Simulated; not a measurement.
# VF4: paramagnetic NMR shifts

Aim: the shifts that the unpaired electrons of V give to the NMR lines of 19F in VF4 at 330 K.

Main program and level: unnamed code; DFT, PBEsol+U, plane-wave PAW, default files (PAW set soft_2), collinear spin, scalar-relativistic.

### 1. Set-up

The structure is orthorhombic, space group Pbam (No. 55). The conventional cell has a = 4.566 Å, b = 9.098 Å, c = 3.035 Å, α = 90.00°, β = 90.00°, γ = 90.00°. V has 6 F at 1.73 to 1.94 Å nearest. F has 1 V at 1.73 Å nearest. F has 2 V at 1.94 Å nearest. Farther neighbours and most contacts between anions are not listed.

The cell is a computed entry of the Materials Project; it need not be the form that is stable at ambient conditions. The atoms were relaxed beforehand at this level of theory at fixed cell, with all moments parallel.

### 2. All moments parallel

The hyperfine field is read from the state with all V moments parallel, which stands for the saturated paramagnet. A Hubbard U holds the open shell closer to the ion than the plain functional does, which changes how much spin reaches the ligands.

The input, input.yaml:

```yaml
crystal:
  lattice:
    - [4.565632894, 0.0, 0.0]
    - [0.0, 9.09756149, 0.0]
    - [0.0, 0.0, 3.0350834473]
  atoms:
    - { symbol: V, position: [0.5, 0.5, 0.0], spin: 1.0 }
    - { symbol: V, position: [0.0, 0.0, 0.0], spin: 1.0 }
    - { symbol: F, position: [0.2173051321, 0.6273544503, 0.0] }
    - { symbol: F, position: [0.7173051321, 0.8726455497, 0.0] }
    - { symbol: F, position: [0.3225783218, 0.4010140193, 0.5] }
    - { symbol: F, position: [0.1774216782, 0.9010140193, 0.5] }
    - { symbol: F, position: [0.8225783218, 0.0989859807, 0.5] }
    - { symbol: F, position: [0.6774216782, 0.5989859807, 0.5] }
    - { symbol: F, position: [0.2826948679, 0.1273544503, 0.0] }
    - { symbol: F, position: [0.7826948679, 0.3726455497, 0.0] }
magnetization:
  spin_polarized: true
kpoints:
  mp_grid: { grid: [5, 3, 7] }
scf:
  lower_state_search: "off"
  occupations: { method: fermi_dirac, width: 0.02 }
hamiltonian:
  xc: pbesol
  hubbard: [{ species: V, l: d, u_eff: 3.25 }]
output:
  efg: { contact_densities: true, quadrupole_moments_barn: { V: -0.052 } }
  forces: false
  write_density: true
  write_potential: true
  elf: true
  volumetric_format: npy
```

Launch:

```sh
> dft run input.yaml --threads 4 --pin off --max-ram 8192MiB --backend cpu --events-out ev --progress --plain --runs-dir out
```

Numbers of over 12 decimals in the logs are rounded to 6 here.

The log of the run:

```text
[a pick of lines, long numbers rounded; other set-up, energy and force rows are left out]
Functional definition: PBEsol
Crystal: 10 atoms, lattice volume = 126.066 Å³
Basis set: ecut = 420 eV, 2451 PW (Γ)
Symmetry: 8 space group operations
Magnetic group: BNS 55.353 (UNI 451), of the structure as read, at distance tolerance 5.0e-5 Å
k-points: 24 of 105
Functional: x = pbesol(κ = 0.804, μ = 0.123457), c = pbesol(β = 0.046)
SCF iter   1: F=—  HF=-12185.665296 eV  |F-HF|=—  |Δ(HF+E_count)|=         —  Δρ=1.84e-1 (↑1.84e-1 ↓1.58e-1)  dr2=1.88e2  dr2_m=4.17e-1  M=1.356 μB ∫|m|=3.080 μB  β_m=1.00  ethr=3.10e-3  ⟨swp⟩=7.0  Hψ=9097  notcnv=0
preconditioner: auto → Kerker (q_TF=auto, 2.540 Å⁻¹)  [metal: Δε(μ)=0.003 eV  Ē_g=10.530 eV  σ=0.020 eV  W_gap=0.04  n_scr=34 (ndim 8)  ℏωp=26.9 eV  f_vac=0.103  D(μ)=14.45/eV (n_scr^D=194)]
SCF iter   2: F=—  HF=-12175.168572 eV  |F-HF|=—  |Δ(HF+E_count)|=    1.05e1  Δρ=7.17e-2 (↑7.17e-2 ↓5.42e-2)  dr2=1.22e1  dr2_m=3.92e-1  M=2.000 μB ∫|m|=2.502 μB  β_m=1.00  ethr=3.10e-3  ⟨swp⟩=4.0  Hψ=6110  notcnv=0  defer=119
preconditioner: auto → Resta (q_TF=auto, 2.540 Å⁻¹)  ε∞=4.8  [insulator: Δε(μ)=0.594 eV  Ē_g=13.753 eV  σ=0.020 eV  W_gap=1.00  n_scr=34 (ndim 8)  ℏωp=26.9 eV  f_vac=0.072  D(μ)=0.00/eV (n_scr^D=0)  ε∞_Penn≈4.8]
SCF iter   3: F=—  HF=-12174.006532 eV  |F-HF|=—  |Δ(HF+E_count)|=    1.16e0  Δρ=3.19e-2 (↑3.09e-2 ↓3.19e-2)  dr2=3.37e0  dr2_m=8.66e-3  M=2.000 μB ∫|m|=2.568 μB  β_m=1.00  ethr=3.10e-3  ⟨swp⟩=2.6  Hψ=5308  notcnv=0  defer=128
SCF iter   4: F=—  HF=-12174.053371 eV  |F-HF|=—  |Δ(HF+E_count)|=   4.68e-2  Δρ=2.17e-2 (↑2.17e-2 ↓1.58e-2)  dr2=1.81e0  dr2_m=1.73e-2  M=2.000 μB ∫|m|=2.763 μB  β_m=1.00  ethr=3.10e-3  ⟨swp⟩=3.1  Hψ=5299  notcnv=0  defer=136
SCF iter   5: F=—  HF=-12174.039489 eV  |F-HF|=—  |Δ(HF+E_count)|=   1.39e-2  Δρ=1.07e-2 (↑1.07e-2 ↓6.13e-3)  dr2=3.76e-1  dr2_m=7.38e-3  M=2.000 μB ∫|m|=2.570 μB  β_m=0.30  ethr=2.21e-3  ⟨swp⟩=2.6  Hψ=4018  notcnv=0  defer=168
SCF iter   6: F=—  HF=-12174.122533 eV  |F-HF|=—  |Δ(HF+E_count)|=   8.30e-2  Δρ=5.88e-3 (↑5.88e-3 ↓2.78e-3)  dr2=1.07e-1  dr2_m=3.94e-3  M=2.000 μB ∫|m|=2.553 μB  β_m=0.30  ethr=4.59e-4  ⟨swp⟩=2.1  Hψ=3305  notcnv=0  defer=168
SCF iter   7: F=—  HF=-12174.168553 eV  |F-HF|=—  |Δ(HF+E_count)|=   4.60e-2  Δρ=2.48e-3 (↑2.48e-3 ↓1.96e-3)  dr2=1.30e-2  dr2_m=2.03e-3  M=2.000 μB ∫|m|=2.543 μB  β_m=0.48  ethr=1.31e-4  ⟨swp⟩=2.2  Hψ=3438  notcnv=0  defer=168
SCF iter   8: F=—  HF=-12174.221886 eV  |F-HF|=—  |Δ(HF+E_count)|=   5.33e-2  Δρ=2.78e-3 (↑2.78e-3 ↓8.27e-4)  dr2=1.72e-2  dr2_m=1.50e-3  M=2.000 μB ∫|m|=2.490 μB  β_m=0.49  ethr=1.59e-5  ⟨swp⟩=2.4  Hψ=4652  notcnv=0  defer=168
SCF iter   9: F=—  HF=-12174.229457 eV  |F-HF|=—  |Δ(HF+E_count)|=   7.57e-3  Δρ=7.97e-4 (↑5.20e-4 ↓7.97e-4)  dr2=5.35e-4  dr2_m=4.02e-4  M=2.000 μB ∫|m|=2.461 μB  β_m=0.75  ethr=1.59e-5  ⟨swp⟩=2.5  Hψ=4140  notcnv=0  defer=168
SCF iter  10: F=—  HF=-12174.230498 eV  |F-HF|=—  |Δ(HF+E_count)|=   1.04e-3  Δρ=2.53e-4 (↑2.53e-4 ↓1.89e-4)  dr2=1.43e-4  dr2_m=9.57e-6  M=2.000 μB ∫|m|=2.432 μB  β_m=0.70  ethr=6.52e-7  ⟨swp⟩=2.0  Hψ=4243  notcnv=0  defer=168
SCF iter  11: F=—  HF=-12174.230494 eV  |F-HF|=—  |Δ(HF+E_count)|=   4.17e-6  Δρ=1.26e-4 (↑1.26e-4 ↓8.19e-5)  dr2=3.26e-5  dr2_m=1.92e-6  M=2.000 μB ∫|m|=2.430 μB  β_m=0.68  ethr=1.74e-7  ⟨swp⟩=2.2  Hψ=3906  notcnv=0  defer=168
SCF iter  12: F=—  HF=-12174.230493 eV  |F-HF|=—  |Δ(HF+E_count)|=   9.21e-7  Δρ=3.87e-5 (↑3.87e-5 ↓2.96e-5)  dr2=3.29e-6  dr2_m=3.36e-7  M=2.000 μB ∫|m|=2.429 μB  β_m=0.84  ethr=3.98e-8  ⟨swp⟩=2.0  Hψ=3573  notcnv=0  defer=168
SCF iter  13: F=—  HF=-12174.230494 eV  |F-HF|=—  |Δ(HF+E_count)|=   1.38e-6  Δρ=1.10e-5 (↑1.10e-5 ↓3.73e-6)  dr2=1.63e-7  dr2_m=3.04e-8  M=2.000 μB ∫|m|=2.429 μB  β_m=0.92  ethr=4.01e-9  ⟨swp⟩=2.4  Hψ=4133  notcnv=0  defer=168
SCF iter  14: F=-12174.230494 eV  HF=-12174.230494 eV  |F-HF|=7.71e-10  |Δ(HF+E_count)|=   3.02e-7  Δρ=6.94e-6 (↑6.94e-6 ↓2.61e-6)  dr2=5.32e-8  dr2_m=1.24e-8  M=2.000 μB ∫|m|=2.429 μB  β_m=0.96  ethr=1.22e-10  ⟨swp⟩=9.4  Hψ=6958  notcnv=0
SCF iter  15: F=-12174.230494 eV  HF=-12174.230494 eV  |F-HF|=2.04e-8  |Δ(HF+E_count)|=   1.22e-7  Δρ=4.19e-6 (↑4.19e-6 ↓2.27e-6)  dr2=4.01e-8  dr2_m=2.50e-9  M=2.000 μB ∫|m|=2.429 μB  ethr=6.49e-11  ⟨swp⟩=1.4  Hψ=7329  notcnv=0
SCF 1 converged in 15 iterations: F = -12174.230494 eV  dr2 = 4.01e-8
SCF converged after 15 iterations
Magnetization: 2.0000 μB (42.0000 up, 40.0000 down)
Absolute magnetization: 2.4314 μB (∫|ρ↑−ρ↓|, with the PAW one-centre terms)
Per-site moments (μB) at R_I (Å): [(0.762006, 0.715452), (0.762006, 0.715452), (-0.041004, 0.715452), (-0.041004, 0.715452), (0.0059289, 0.800936), (0.0059289, 0.800936), (0.0059289, 0.800936), (0.0059289, 0.800936), (-0.041004, 0.715452), (-0.041004, 0.715452)]
Free energy (F): -12174.230494 eV
Fermi energy:    3.351097 eV
--- PAW observables at the nuclei: V_zz in 10²¹ V/m², potentials from the cell's mean, atoms counted from 1 ---
  atom   1  V  V_zz =    -4.455049   η = 0.7947   by run symmetry: allowed   C_q = +5.6016 MHz
            electrostatic potential = -2681.971546 V   contact ρ = 65846.684773 e/Å³   contact ρ_s (e/Å³): all electrons -0.562011, valence +1.284924
  atom   2  V  V_zz =    -4.455049   η = 0.7947   by run symmetry: allowed   C_q = +5.6016 MHz
            electrostatic potential = -2681.971546 V   contact ρ = 65846.684773 e/Å³   contact ρ_s (e/Å³): all electrons -0.562011, valence +1.284924
  atom   3  F  V_zz =    +2.884771   η = 0.3249   by run symmetry: allowed
            electrostatic potential = -734.329570 V   contact ρ = 3111.730834 e/Å³   contact ρ_s (e/Å³): all electrons -0.008520, valence -0.092909
  atom   4  F  V_zz =    +2.884771   η = 0.3249   by run symmetry: allowed
            electrostatic potential = -734.329570 V   contact ρ = 3111.730834 e/Å³   contact ρ_s (e/Å³): all electrons -0.008520, valence -0.092909
  atom   5  F  V_zz =    +7.963150   η = 0.9666   by run symmetry: allowed
            electrostatic potential = -733.913178 V   contact ρ = 3110.267889 e/Å³   contact ρ_s (e/Å³): all electrons +0.005244, valence +0.015116
  atom   6  F  V_zz =    +7.963150   η = 0.9666   by run symmetry: allowed
            electrostatic potential = -733.913178 V   contact ρ = 3110.267889 e/Å³   contact ρ_s (e/Å³): all electrons +0.005244, valence +0.015116
  atom   7  F  V_zz =    +7.963150   η = 0.9666   by run symmetry: allowed
            electrostatic potential = -733.913178 V   contact ρ = 3110.267889 e/Å³   contact ρ_s (e/Å³): all electrons +0.005244, valence +0.015116
  atom   8  F  V_zz =    +7.963150   η = 0.9666   by run symmetry: allowed
            electrostatic potential = -733.913178 V   contact ρ = 3110.267889 e/Å³   contact ρ_s (e/Å³): all electrons +0.005244, valence +0.015116
  atom   9  F  V_zz =    +2.884771   η = 0.3249   by run symmetry: allowed
            electrostatic potential = -734.329570 V   contact ρ = 3111.730834 e/Å³   contact ρ_s (e/Å³): all electrons -0.008520, valence -0.092909
  atom  10  F  V_zz =    +2.884771   η = 0.3249   by run symmetry: allowed
            electrostatic potential = -734.329570 V   contact ρ = 3111.730834 e/Å³   contact ρ_s (e/Å³): all electrons -0.008520, valence -0.092909
--- Band table (eV; the first three rows and the last of 48) ---
  k-point 0 ↑: bands = ["-62.9081", "-62.9080", "-37.1582", "-37.1579", "-36.6669", "-36.6668", "-36.6419", "-36.6419", "-20.1016", "-20.0105", "-19.2171", "-19.1742", "-19.1507", "-19.1216", "-18.5958", "-18.5606", "-3.5525", "-3.4858", "-2.6422", "-2.6248", "-2.5395", "-2.3897", "-2.1975", "-1.8958", "-1.3892", "-1.2036", "-1.1079", "-1.0626", "-0.5490", "-0.4722", "-0.4168", "-0.3736", "-0.0100", "0.4744", "0.5272", "0.5408", "0.5490", "0.5781", "0.6258", "0.8019", "1.8918", "1.9066", "4.7338", "4.7355", "4.9431", "4.9630", "6.9948", "6.9955", "7.1539", "7.3378", "10.2057", "12.4264"]
  k-point 1 ↑: bands = ["-62.9049", "-62.9049", "-37.1556", "-37.1553", "-36.6841", "-36.6840", "-36.6573", "-36.6572", "-19.9940", "-19.9076", "-19.2525", "-19.2179", "-19.1410", "-19.1177", "-18.5833", "-18.5427", "-3.2880", "-3.2239", "-2.5879", "-2.5275", "-2.5025", "-2.4026", "-2.0960", "-1.8051", "-1.5359", "-1.5136", "-1.5012", "-1.4407", "-0.6689", "-0.5399", "-0.3803", "-0.0833", "0.0708", "0.2938", "0.3019", "0.5132", "0.5530", "0.5549", "0.5580", "0.6789", "1.9829", "1.9930", "4.7406", "4.7703", "4.8966", "4.9207", "6.7338", "6.7382", "7.2472", "7.4014", "10.6602", "12.8232"]
  k-point 2 ↑: bands = ["-62.8983", "-62.8982", "-37.1498", "-37.1495", "-36.7771", "-36.7770", "-36.6360", "-36.6359", "-19.7336", "-19.6643", "-19.3384", "-19.3172", "-19.1292", "-19.1260", "-18.5513", "-18.5024", "-2.8452", "-2.6054", "-2.5205", "-2.4582", "-2.3598", "-2.2115", "-2.1494", "-2.0930", "-1.9400", "-1.8930", "-1.6740", "-1.5126", "-0.5508", "-0.5172", "-0.3674", "-0.1966", "-0.1917", "-0.1049", "0.2888", "0.3172", "0.3179", "0.4032", "0.5309", "0.6192", "1.8577", "1.8807", "4.7756", "4.7900", "4.8334", "4.8680", "6.3291", "6.3419", "7.4265", "7.4557", "11.9413", "13.7910"]
  k-point 23 ↓: bands = ["-61.8364", "-61.8364", "-36.6592", "-36.6592", "-35.6299", "-35.6299", "-35.2227", "-35.2227", "-19.4057", "-19.3987", "-19.3898", "-19.3886", "-19.1836", "-19.1784", "-18.6032", "-18.5954", "-2.7038", "-2.6818", "-2.5772", "-2.5473", "-2.3203", "-2.1895", "-2.0128", "-1.8887", "-1.8420", "-1.8047", "-0.7728", "-0.6708", "-0.6526", "-0.6266", "-0.2235", "-0.2065", "-0.2025", "-0.1660", "0.0613", "0.0881", "0.1450", "0.1770", "0.6659", "0.6845", "5.3733", "5.3843", "5.4850", "5.5046", "6.3842", "6.3895", "6.6982", "6.7043", "8.2819", "8.2869", "14.7943", "15.1173"]
Occupation matrices written to <dir>
```

Run time: 7.9 s. Hardware: 4 threads of Arm Neoverse V2, shared host; peak memory 0.67 GiB.

The cell holds 2.00 μB on 2 V, so S = 0.50. The contact field is B = (2μ₀/3) μB ρ_s, 7.769 T for 1 e/Å³, and A_iso = γB/(2πS) sums over all ions. The valence part leaves out the polarisation of the shells that the files keep in the core (H has none; for Li and Na most or all inner electrons count as valence):

| site | atom | atoms in cell | links to V | field (T) | valence part (T) | A_iso (MHz) |
| --- | --- | --- | --- | --- | --- | --- |
| F(1) | 3 | 4 | bonded to 1 V at 1.73 Å | -0.0662 | -0.722 | -5.31 |
| F(2) | 5 | 4 | bonded to 2 V at 1.94 Å | 0.0407 | 0.117 | 3.27 |

Spin density in the ab plane at fractional z = 0.000, with atoms of V and F within 0.2 Å of it.

Ten even steps from '_' (-0.1 e/Å³) to '@' (1.3 e/Å³), each cell a mean:
```
%%%%--..__________________--
--==::..____________________
......______________________
____________________________
____________________________
____________________________
____________________________
____________________________
____________________________
______________..::..________
____________..++##--..______
__________..**@@**::..______
________..++%%**..__________
________..--==::____________
__________......____________
____________________________
____________________________
____________________________
____________________________
____________________________
____________________________
..____________________....::
--..__________________..==##
@@==..________________..--%%
```
Columns run along a (4.6 Å), rows up along b (9.1 Å). Atoms in or near the plane, at fractional coordinates: V at (0.50, 0.50), V at (0.00, 0.00), F at (0.22, 0.63), F at (0.72, 0.87), F at (0.28, 0.13), F at (0.78, 0.37).

(Continued in part 2 of 2.)

[Logs are printed without paths, hosts, clocks, repeated set-up lines and the standing remarks that a program may print on its own settings, such as how far it seeks lower states.]

[Hosts, paths, dates, database ids (printed as entryN), source tags and the programs' standing remarks are cut or masked in the printed files.]
